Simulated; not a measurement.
# Quasi-harmonic thermodynamics of TlCl (Pm-3m), part 2 of 2

How much does TlCl expand with temperature?

DFT RPBE, scalar-relativistic, plane waves, PAW.

So far. Step 2 (A first coarse run): The start is under 3.5 GPa at this level and looks like an insulator or semiconductor on this mesh. Step 5 (Relaxing to small residual forces and stress): The residual pressure is -0.0080 GPa, small enough for phonons.

The database entry behind the starting cell differs from later determinations by our own check (0.1 to 0.3 % short, probably kX units), so it need not match the best structure at ambient conditions.

## (6) The quasi-harmonic study

Thermal expansion follows from how the free energy of the vibrations (and of the electrons in a metal) changes with strain, so the program makes strained cells, their phonons and a fit in one run.

input.yaml

```yaml
crystal:
  lattice:
    - [4.045403461, 0.0, 0.0]
    - [0.0, 4.045403461, 0.0]
    - [0.0, 0.0, 4.045403461]
  atoms:
    - { symbol: Tl, position: [0.0, 0.0, 0.0] }
    - { symbol: Cl, position: [0.5, 0.5, 0.5] }
kpoints:
  mp_grid: { grid: [8, 8, 8] }
hamiltonian:
  xc: rpbe
scf:
  occupations: { method: fixed }
output:
  eigenvalues: true
phonons:
  method: dfpt
  qmesh: [2, 2, 2]
  temperatures: { t_max: 500.0, t_step: 25 }
  thermal_expansion: {}
```

On the command line:

```sh
$ dft run input.yaml --threads 4 --pin off --max-ram 8192MiB --backend cpu --events-out ev --progress --plain --runs-dir out
```

Numbers of over 12 decimals in the logs are rounded to 6 here.

Log:

```text
The last accepted step is kept in <dir> (removed where the run ends without a failure and the disk answers)
Engine: dft, aarch64-unknown-linux-gnu
Pseudopotentials: kind: paw
Pseudopotential: Tl, paw, valence charge 13, recommended cutoff 420 eV (normal), Tl.paw
Pseudopotential: Cl, paw, valence charge 7, recommended cutoff 420 eV (normal), Cl.paw
Functional definition: RPBE
  parameter kappa = 0.804
  parameter beta = 0.066725
  exchange = rpbe_x(kappa = kappa, mu = beta*pi^2/3)
  correlation = pbe_c(beta = beta)
Crystal: 2 atoms, lattice volume = 66.204 Å³
Basis set: ecut = 487.2 eV, 1647 PW (Γ), exchange–correlation on 60×60×60 points (8 copies of the dense FFT grid, shifted against one another)
Bands: 14, of which v1, the nominal top of the filled ones, is band 10 counted from 1 (9 counted from 0)
Symmetry: 48 space group operations
Space group: Pm-3m (ITA 221), of the structure as read, at distance tolerance 4.0e-5 Å
k-points: 35 of 512
Non-local potential: Tl, projectors of the file, l = 0: 2, l = 1: 2, l = 2: 2, l = 3: 1
Non-local potential: Cl, projectors of the file, l = 0: 2, l = 1: 2, l = 2: 2
PAW form: soft (Blöchl's): semilocal exchange-correlation on the pseudo side does not see the compensation charge
PAW frozen core: Tl, regenerated for the run's functional, and the local potential with it (the file was generated under x = pbe(κ = 0.804, μ = 0.219515), c = pbe(β = 0.066725))
PAW frozen core: Cl, regenerated for the run's functional, and the local potential with it (the file was generated under x = pbe(κ = 0.804, μ = 0.219515), c = pbe(β = 0.066725))
PAW one-centre angular grid: Tl, 590 points (default); XC on 64 Gauss nodes
PAW one-centre angular grid: Cl, 110 points (default); XC on 64 Gauss nodes
Initial density: superposition of atomic densities (neutral atoms: chi_scale 0, normalization atom), corrected by the library's trained network
Initial wavefunctions: pseudopotential atomic-orbital guess
Functional: x = rpbe, c = pbe(β = 0.066725)
SCF iter   1: F=—  HF=-12544.426040 eV  |F-HF|=—  |Δ(HF+E_count)|=         —  Δρ=3.62e-3  dr2=1.44e-2  ethr=1.77e-3  ⟨swp⟩=4.3  Hψ=2200  notcnv=0  defer=43
preconditioner: auto → Resta (q_TF=auto, 2.235 Å⁻¹)  ε∞=3.4  [insulator: Δε(μ)=2.634 eV  Ē_g=13.202 eV  n_scr=18 (ndim 8)  ℏωp=20.4 eV  f_vac=0.000  ε∞_Penn≈3.4]
SCF iter   2: F=—  HF=-12544.422862 eV  |F-HF|=—  |Δ(HF+E_count)|=   3.18e-3  Δρ=1.43e-3  dr2=1.07e-3  ethr=7.22e-5  ⟨swp⟩=2.4  Hψ=987  notcnv=0  defer=62
SCF iter   3: F=—  HF=-12544.422858 eV  |F-HF|=—  |Δ(HF+E_count)|=   4.25e-6  Δρ=6.52e-4  dr2=2.70e-4  ethr=5.34e-6  ⟨swp⟩=3.0  Hψ=867  notcnv=0  defer=63
[...]
relax step   1: F+E_penalty+E_count = -12544.42298018 eV  Δ(F+E_penalty+E_count) = +0.000e0 eV  max|allowed force component| = 9.532e-30 eV/Å  Δτ_max = 0.0000 Å  (8 SCF iters, accepted)
SCF converged after 8 iterations
Free energy (F): -12544.422980 eV
Harris-Foulkes:  -12544.422980 eV  (|F-HF|=1.64e-11)
Internal energy: -12544.422980 eV  (E = F + TS)
E sigma→0 (E₀):  -12544.422980 eV
Fermi energy:    3.368765 eV
--- Per-component energies (eV) ---
  E_band       = -68.333276
  E_kinetic    = 491.340898
  E_local      = -1308.890474  (includes V_loc(G=0)·N_el)
  E_nonlocal   = 345.407753
  E_hartree    = 466.045181
  E_xc         = -338.973587
  E_vxc        = -263.536325  (∫ρ·V_xc dr)
  E_paw        = -10838.817927  (= ΣΔE_a)
  E_vpaw       = -264.745610  (= ΣTr[D̂ρ^β])
  E_aug_tail   = 0.000066  (compensation charges beyond the density's cutoff)
  E_ewald      = -1360.591980
  E_core_change = 0.057091  (= ΣΔE_core)
  E_smearing   = -0.000000  (= −TS)
  E_closure    = 0.000000  (closes the sum)
  Σ components = -12544.422980   (vs F -12544.422980, Δ=0.00e0)
--- Forces (eV/Å), atoms counted from 1 ---
  atom   1  Tl    -0.00000000     0.00000000    -0.00000000
  atom   2  Cl     0.00000000     0.00000000     0.00000000
  max |Σ_I F_I| component: 1.77e-29 eV/Å
--- Stress (GPa, compression-positive) ---
       -0.009472      -0.000000       0.000000
        0.000000      -0.009472       0.000000
        0.000000       0.000000      -0.009472
  P = ⅓ Tr σ = -0.0095 GPa (-0.095 kbar)
--- Band table (eV; the first three rows and the last of 35) ---
  k-point 0: bands = [... 6 lower, -0.7914, 2.5156, 2.5156, 2.5156, 10.6647, 10.6647, 10.6647, 11.6889]
  k-point 1: bands = [... 6 lower, -0.8469, 2.5563, 2.5563, 2.5731, 9.4588, 10.5575, 10.5575, 11.7906]
  k-point 2: bands = [... 6 lower, -0.9855, 2.6574, 2.6574, 2.7787, 7.8432, 10.2907, 10.2907, 12.0851]
  k-point 34: bands = [... 6 lower, 1.0128, 2.1025, 2.1025, 2.1025, 6.5515, 6.5515, 6.5515, 15.5929]
── thermal expansion: 3 new cells, 3 in all ──
thermal expansion: relaxation of cell 2
thermal expansion: relaxation of cell 3
── thermal expansion: 2 new cells, 5 in all ──
thermal expansion: relaxation of cell 4
thermal expansion: lower-state search of cell 4
thermal expansion: phonons of cell 4
WARN: thermal expansion: vibrations_at_or_below_zero in the phonons of 1 cell: 4
this run last wrote the structure of step 1 to <dir>
--- Relaxed structure (1 steps of the walk, 1 accepted, 0 SCFs on fresh bases) ---
  F+E_penalty+E_count = -12544.42298018 eV   max|allowed force component| = 9.532e-30 eV/Å
  atoms:
    - { symbol: Tl, position: [0.0, 0.0, 0.0] }
    - { symbol: Cl, position: [0.5, 0.5, 0.5] }
--- Thermal expansion: 5 cells in 2 rounds, 0 GPa ---
  no lower state was reached at cell 4
  not told: vibrations stand at or below zero in cell 4 (1.875 modes a cell, the lowest at -43.1 cm⁻¹): the crystal is at no minimum there, or its k-points are too few: type the crystal that it becomes, another pressure, or a denser kpoints.mp_grid, in a new run
  vibrations_at_or_below_zero in the phonons of 1 cell: 4
Error: vibrations stand at or below zero in cell 4 (1.875 modes a cell, the lowest at -43.1 cm⁻¹): the crystal is at no minimum there, or its k-points are too few: type the crystal that it becomes, another pressure, or a denser kpoints.mp_grid, in a new run
```

The job ended after 60 s (4 threads of Arm Neoverse V1, shared host; peak memory 0.52 GiB).

The run ended with an error.

The program's message: “vibrations stand at or below zero in cell 4 (1.875 modes a cell, the lowest at -43.1 cm⁻¹): the crystal is at no minimum there, or its k-points are too few: type the crystal that it becomes, another p …”

## (7) Phonons of the refused cell

The study refused this cell, so its phonons are run alone to see which modes are imaginary.

input.yaml, the sections that differ from step 6:

```yaml
phonons:
  method: dfpt
  dielectric: true
  rigid_motions: translations
  qmesh: [2, 2, 2]
  temperatures: { t_max: 1000, t_step: 50 }
  qpath:
    path:
      - [[0.0, 0.0, 0.0], [0.0, 0.5, 0.0], [0.5, 0.5, 0.0], [0.0, 0.0, 0.0], [0.5, 0.5, 0.5], [0.0, 0.5, 0.0]]
      - [[0.5, 0.5, 0.5], [0.5, 0.5, 0.0]]
    npoints: 10
# crystal, kpoints, hamiltonian, scf, output: as in step 6
```

Log:

```text
[...]
Crystal: 2 atoms, lattice volume = 66.204 Å³
Basis set: ecut = 420 eV, 1309 PW (Γ), exchange–correlation on 60×60×60 points (8 copies of the dense FFT grid, shifted against one another)
Bands: 14, of which v1, the nominal top of the filled ones, is band 10 counted from 1 (9 counted from 0)
Symmetry: 48 space group operations
k-points: 75 of 512 (irreducible under 8 space group operations, time reversal used)
[...]
SCF iter   1: F=—  HF=-12544.425047 eV  |F-HF|=—  |Δ(HF+E_count)|=         —  Δρ=3.59e-3  dr2=1.42e-2  ethr=1.77e-3  ⟨swp⟩=4.1  Hψ=4692  notcnv=0  defer=80
[...]
SCF iter   8: F=-12544.421822 eV  HF=-12544.421822 eV  |F-HF|=1.46e-11  |Δ(HF+E_count)|=   1.30e-9  Δρ=1.20e-7  dr2=6.70e-12  ethr=1.00e-12  ⟨swp⟩=8.1  Hψ=6450  notcnv=0
SCF 1 converged in 8 iterations: F = -12544.421822 eV  dr2 = 6.70e-12
[...]
DFPT response loops at Γ: preconditioner auto → none (the input reference at scf.mixing.eps_inf says where Resta's filter doesn't serve); β = 0.50; Broyden in place of MSR1
── the response to a field inside a basis, on 8×8×8 k-points: an SCF that follows is theirs, and a resumed run solves both again ──
Bands: 11, of which v1, the nominal top of the filled ones, is band 10 counted from 1 (9 counted from 0)
k-points: 20 of 512
[...]
Eigensolver: Dense (20 Hₖ)
SCF iter   1: F=—  HF=-12544.420210 eV  |F-HF|=—  |Δ(HF+E_count)|=         —  Δρ=6.62e-5  dr2=4.26e-7  ethr=1.00e-1
[...]
SCF iter   3: F=-12544.420211 eV  HF=-12544.420211 eV  |F-HF|=3.48e-9  |Δ(HF+E_count)|=   3.47e-7  Δρ=2.57e-6  dr2=1.48e-9  ethr=5.99e-10
SCF 1 converged in 3 iterations: F = -12544.420211 eV  dr2 = 1.48e-9
[...]
NSCF: frozen V_eff on 35 k-points
[...]
DFPT response loops at q = (0, 0, -0.5) (fractional): preconditioner auto → Resta (q_TF=auto, 2.235 Å⁻¹)  ε∞=4.8 (no band partly filled); β = 1.00, the filter's whole step (`scf.mixing.beta` (0.50) is not read by the response loops at its default; to damp them type it under 1.00, their step now; it binds the ground state too); Broyden in place of MSR1
[...]
SCF converged after 8 iterations
Free energy (F): -12544.421822 eV
[...]
Internal energy: -12544.421822 eV  (E = F + TS)
E sigma→0 (E₀):  -12544.421822 eV
Fermi energy:    3.368767 eV
[...]
--- Band table (eV; the first three rows and the last of 75) ---
  k-point 0: bands = [... 6 lower, -0.7915, 2.5157, 2.5157, 2.5157, 10.6649, 10.6649, 10.6649, 11.6895]
  k-point 1: bands = [... 6 lower, -0.8470, 2.5564, 2.5564, 2.5733, 9.4591, 10.5577, 10.5577, 11.7911]
  k-point 2: bands = [... 6 lower, -0.9856, 2.6576, 2.6576, 2.7788, 7.8435, 10.2910, 10.2910, 12.0856]
  k-point 74: bands = [... 6 lower, 1.0125, 2.1027, 2.1027, 2.1027, 6.5518, 6.5518, 6.5518, 15.5936]
--- Phonons (Γ-DFPT): 2 representative perturbations + reference, on 75 of 512 k-points (Σ response iterations 6) ---
  k mesh reduced under 8 symmetry operations, with k and −k counted as one. Each operation leaves every solved perturbation unchanged. A smaller set is not considered because the run solves the response to a homogeneous field
  ASR residual: 7.106e-5 → 0.000e0 eV/Å²; symmetrization residual: 1.370e-6 eV/Å²
  ASR residual per site (eV/Å²): 7.11e-5 2.57e-5
  Γ frequencies (cm⁻¹): -43.26 -43.26 -43.26 0.00 0.00 0.00
  ε∞ (high-frequency dielectric tensor):
        4.392563    -0.000000     0.000000
       -0.000000     4.392563     0.000000
        0.000000     0.000000     4.392563
  softest optical mode at Γ: -43.26 cm⁻¹; the repairs (sum rule, projections) moved no ω² at Γ by more than (0.51 cm⁻¹)²
  Born effective charges Z* (e; rows j = field, columns β = displacement):
    site 0:
         1.87894    0.00000    0.00000
         0.00000    1.87894   -0.00000
         0.00000    0.00000    1.87894
    site 1:
        -1.87894   -0.00000    0.00000
        -0.00000   -1.87894    0.00000
         0.00000   -0.00000   -1.87894
  Z* charge neutrality: 8.897e-4 e pre-enforcement
  solved inside a basis spanned on kpoints, on 8×8×8 k-points, its susceptibility summed on 12×12×12: ε∞ is read to err by 1.2e-2, Z* by 1.5e-2 e (field_mesh: kpoints solves on kpoints); Z* is corrected for what the basis lacks
  optical modes at Γ without the LO–TO term, one row a degenerate level:
      ω (cm⁻¹)  modes    IR ((D/Å)²/amu)
        -43.26      3             8.0884
  optical modes at Γ + LO–TO along q̂ = [1.0000, 0.0000, 0.0000]:
      ω (cm⁻¹)  modes    IR ((D/Å)²/amu)
        -43.26      2             5.3922
        133.80      1             2.6961
  optical modes at Γ + LO–TO along q̂ = [0.0000, 1.0000, 0.0000]:
      ω (cm⁻¹)  modes    IR ((D/Å)²/amu)
        -43.26      2             5.3922
        133.80      1             2.6961
  optical modes at Γ + LO–TO along q̂ = [0.0000, 0.0000, 1.0000]:
      ω (cm⁻¹)  modes    IR ((D/Å)²/amu)
        -43.26      2             5.3922
        133.80      1             2.6961
--- Phonons (arbitrary-q DFPT): 4 irreducible q on the 2×2×2 mesh ---
  q = [0.0000, 0.0000, 0.0000] (star 1, of the zone-centre solve; hermiticity 1.32e-5, symmetrization 4.37e-12): -43.26 -43.26 -43.26 -0.00 0.00 0.00
  q = [0.0000, 0.0000, -0.5000] (star 3, 4 solved perturbations in 400 linear systems a pass and spin channel, the states on 125 of 512 k-point pairs; hermiticity 1.11e-13, symmetrization 3.08e-12): -18.20 -18.20 32.15 32.15 59.40 138.50
[...]
q = [-0.5000, -0.5000, -0.5000] (star 1, 2 solved perturbations on 75 of 512 k-point pairs; hermiticity 2.37e-13, symmetrization 1.27e-11): 32.48 32.48 32.48 99.21 99.21 99.21
  sum rule: each row above includes the acoustic sum rule's correction from the zone centre's row sums; it moved no ω² by more than (0.44 cm⁻¹)²
  mesh force constants: q→R imaginary residual 1.61e-17; ASR residual 7.106e-5 → 0.000e0 eV/Å²; symmetrization residual 7.772e-16 eV/Å²
  interpolated dispersion: 63 rows × 6 modes
  density of states and harmonic sums: on the 16×16×16 q-mesh, interpolated from the force constants of a 2×2×2 supercell (with the dipole–dipole term)
  largest difference from the sums on the solved wave vectors: F 3.34e-1 eV, S 4.29e-4 and C_V 9.50e-5 eV/K
  zero-point energy: 0.015602 eV/cell   skipped modes (ω ≤ 0): 201, of them read as no rigid motion or as one in doubt: 198 (1.146e0 modes/cell left out, lowest -43.26 cm⁻¹)   left out of the sums: 1.91e-1 of the cell's modes: C_V's classical limit lies that fraction below 3 k_B per atom; for a crystal, a wire or a layer, F and S can be off by more, and a phonons.interpolated_qmesh denser along its periods is the remedy for the sampling
```

Run time: 35 s. Hardware: 4 threads; peak memory 0.53 GiB; 2.2 min of CPU time.

This step gave:

| Item | Value |
| --- | --- |
| Γ frequencies | -43.26, -43.26, -43.26, 0, 0, 0 cm⁻¹ (negative: imaginary) |
| lowest frequency on the path | -43.26 cm⁻¹ |
| point group | m-3m |
| highest frequency | 138.5 cm⁻¹ |

ε∞:

```
4.39 0.00 0.00
0.00 4.39 0.00
0.00 0.00 4.39
```

Born charge (rows field, columns displacement) (e), principal values of the symmetric part by kind of site:

| atom | atoms with these values | low | middle | high | mean |
| --- | --- | --- | --- | --- | --- |
| Tl1 | 1 | 1.88 | 1.88 | 1.88 | 1.88 |
| Cl2 | 1 | -1.88 | -1.88 | -1.88 | -1.88 |

In full for Cl2:

```
-1.88  0.00  0.00
 0.00 -1.88  0.00
 0.00  0.00 -1.88
```

LO-TO term included. Phonon branches along the path, in cm⁻¹:

| point | branch 1 | branch 2 | branch 3 | branch 4 | branch 5 | branch 6 |
| --- | --- | --- | --- | --- | --- | --- |
| Γ | -43 | -43 | 0 | 0 | 0 | 134 |
| halfway | -27 | -27 | 13 | 13 | 42 | 136 |
| X | -18 | -18 | 32 | 32 | 59 | 138 |
| halfway | -21 | -3 | 16 | 34 | 65 | 108 |
| M | -32 | -23 | 26 | 26 | 70 | 70 |
| halfway | -24 | 9 | 18 | 32 | 59 | 117 |
| Γ | -43 | -43 | 0 | 0 | 0 | 134 |
| halfway | 16 | 16 | 28 | 55 | 55 | 105 |
| R | 32 | 32 | 32 | 99 | 99 | 99 |
| halfway | 13 | 19 | 35 | 52 | 72 | 96 |
| X | -18 | -18 | 32 | 32 | 59 | 138 |
| jump to R | 32 | 32 | 32 | 99 | 99 | 99 |
| halfway | 17 | 31 | 31 | 67 | 85 | 85 |
| M | -32 | -23 | 26 | 26 | 70 | 70 |

The phonon branches as a text plot (rows in cm⁻¹):

```
    135 |*********              ****                    **
    127 |         *           **    ***                *
    120 |          *         *                        *
    112 |                              *
    104 |                  **           *            *
     97 |           *     *              ** ******  *     **
     89 |            *                     **    ***       **
     82 |                *                        **        **
     74 |             * *                  *        *         ***
     67 |          **********            **        * **      *
     59 |      ****          *          *              ***
     51 |    **               *                     *
     44 |   *                          *
     36 |        ***           *     **       **  *******     *
     29 |  *   ***  ***********        *******  ***   ***********
     21 | *  **   ****     *** **   ***  **        **       *
     14 |   *      *             * **   *           **       *
      6 |***                 ***** *   *                       *
     -2 |*                       **                  *
     -9 |         *        **                         *
    -17 |     *******     *    *     **               ****    **
    -24 |   **      ***********                                 *
    -32 |             ***      **   *
    -40 |***                    ****
         Γ      X      M          Γ            R        X|R     M
```

Tetrahedra on 16 16 16, mean over bins of 2 cm⁻¹. The phonon density of states by wavenumber; read off at these points:

| wavenumber (cm⁻¹) | phonon density of states (1/cm⁻¹/cell) |
| --- | --- |
| -43.0 | 3.1e-4 |
| -39.0 | 0.00309 |
| -33.0 | 0.00669 |
| -29.0 | 0.0113 |
| -23.0 | 0.0433 |
| -19.0 | 0.0886 |
| -13.0 | 0.0339 |
| -9.0 | 0.0235 |
| -3.0 | 0.0179 |
| 1.0 | 0.0181 |
| 7.0 | 0.0257 |
| 11.0 | 0.0410 |
| 17.0 | 0.0563 |
| 21.0 | 0.0701 |
| 25.0 | 0.108 |
| 31.0 | 0.156 |
| 35.0 | 0.0926 |
| 41.0 | 0.0193 |
| 45.0 | 0.0174 |
| 51.0 | 0.0187 |
| 55.0 | 0.0239 |
| 61.0 | 0.0434 |
| 65.0 | 0.0431 |
| 69.0 | 0.0500 |
| 71.0 | 0.0361 |
| 75.0 | 0.0233 |
| 79.0 | 0.0197 |
| 85.0 | 0.0199 |
| 89.0 | 0.0251 |
| 93.0 | 0.0382 |
| 95.0 | 0.0274 |
| 99.0 | 0.0171 |
| 105.0 | 0.0155 |
| 109.0 | 0.0154 |
| 115.0 | 0.0154 |
| 119.0 | 0.0162 |
| 125.0 | 0.0170 |
| 129.0 | 0.0194 |
| 135.0 | 0.0110 |
| 139.0 | 6.0e-5 |

No LO-TO term. Modes at Γ, with each element's share of the kinetic energy (negative means imaginary):

| mode | frequency (cm⁻¹) | symmetry | Tl % | Cl % |
| --- | --- | --- | --- | --- |
| 1 | -43.3 | T1u | 15 | 85 |
| 2 | -43.3 | T1u | 15 | 85 |
| 3 | -43.3 | T1u | 15 | 85 |
| 4 | 0.0 | T1u | 85 | 15 |
| 5 | 0.0 | T1u | 85 | 15 |
| 6 | 0.0 | T1u | 85 | 15 |

Displacements in mode 2 (-43.3 cm⁻¹), the largest set to 1:
```
Tl1  0.00  0.02 -0.17
Cl2  0.00 -0.12  1.00
```

The modes has structure finer than the step of the table below, so its rows give means over 5 cm⁻¹, whole bins alone (the curve runs from -53.3 to 153 cm⁻¹). Peaks (cm⁻¹: height): Cl -22.2: 0.0129, 30.9: 0.0500, 47.7: 0.0204, 68.4: 0.0403, 91.7: 0.0386, 117.6: 0.0178, 128.0: 0.0204; Tl -19.6: 0.0653, 30.9: 0.102, 60.7: 0.0149.

Phonopy on the run's constants, 15x15x15 mesh, Gaussian sigma 2.0 cm⁻¹. Table of modes by wavenumber; means over each step; values in 1/cm⁻¹/cell:

| wavenumber (cm⁻¹) | Cl | Tl |
| --- | --- | --- |
| -50 | 6.1e-6 | 6.0e-7 |
| -45 | 4.9e-4 | 9.7e-5 |
| -40 | 0.00222 | 5.8e-4 |
| -35 | 0.00419 | 0.00161 |
| -30 | 0.00726 | 0.00426 |
| -25 | 0.0103 | 0.0215 |
| -20 | 0.0106 | 0.0595 |
| -15 | 0.00601 | 0.0508 |
| -10 | 0.00613 | 0.0229 |
| -5 | 0.00230 | 0.00636 |
| 0 | 6.0e-4 | 0.00433 |
| 5 | 0.00234 | 0.0227 |
| 10 | 0.00817 | 0.0305 |
| 15 | 0.0175 | 0.0385 |
| 20 | 0.0185 | 0.0520 |
| 25 | 0.0273 | 0.0697 |
| 30 | 0.0470 | 0.0939 |
| 35 | 0.0343 | 0.0602 |
| 40 | 0.0103 | 0.00670 |
| 45 | 0.0138 | 0.00362 |
| 50 | 0.0177 | 0.00474 |
| 55 | 0.0157 | 0.00839 |
| 60 | 0.0233 | 0.0138 |
| 65 | 0.0361 | 0.00876 |
| 70 | 0.0366 | 0.00401 |
| 75 | 0.0227 | 0.00129 |
| 80 | 0.0208 | 7.5e-4 |
| 85 | 0.0187 | 5.3e-4 |
| 90 | 0.0312 | 8.6e-4 |
| 95 | 0.0257 | 8.5e-4 |
| 100 | 0.0165 | 7.4e-4 |
| 105 | 0.0168 | 8.8e-4 |
| 110 | 0.0120 | 7.5e-4 |
| 115 | 0.0156 | 8.7e-4 |
| 120 | 0.0153 | 1.0e-3 |
| 125 | 0.0155 | 0.00108 |
| 130 | 0.0170 | 0.00134 |
| 135 | 0.0117 | 7.8e-4 |
| 140 | 0.00178 | 6.1e-5 |
| 145 | 2.0e-5 | 0 |
| 150 | 0 | 0 |

The lowest solved frequency is -43.3 cm⁻¹, so the cell is unstable here and gives no valid free energy.

## (8) Outcome

```yaml
lowest_frequency_at_the_solved_wavevectors: -43.3 cm⁻¹
```

**Reading.** With imaginary harmonic modes at the relaxed cell the quasi-harmonic free energy is undefined, so no expansion is obtained for this phase at this level. The softest solved mode is 43i cm⁻¹ at q = (0, 0, 0), and 3 of 4 solved wavevectors carry a mode beyond 8i cm⁻¹. The starting cell comes from a crystallographic database, so the instability may belong to the level of theory or to the 0 K harmonic picture and not to the crystal; this functional changes the volume by +17 % against that cell. The PAW files were made for PBE and are used here under another functional, for which the program regenerates the frozen cores. The cell of these runs is 17 % larger in volume than the database cell, so they may describe another state of the crystal than the one measured.

[Logs are printed without paths, hosts, clocks, repeated set-up lines and the standing remarks that a program may print on its own settings, such as how far it seeks lower states.]

[Hosts, paths, dates, database ids (printed as entryN), source tags and the programs' standing remarks are cut or masked in the printed files.]

[A step with changed settings may run another functional than the one named; its input shows which.]
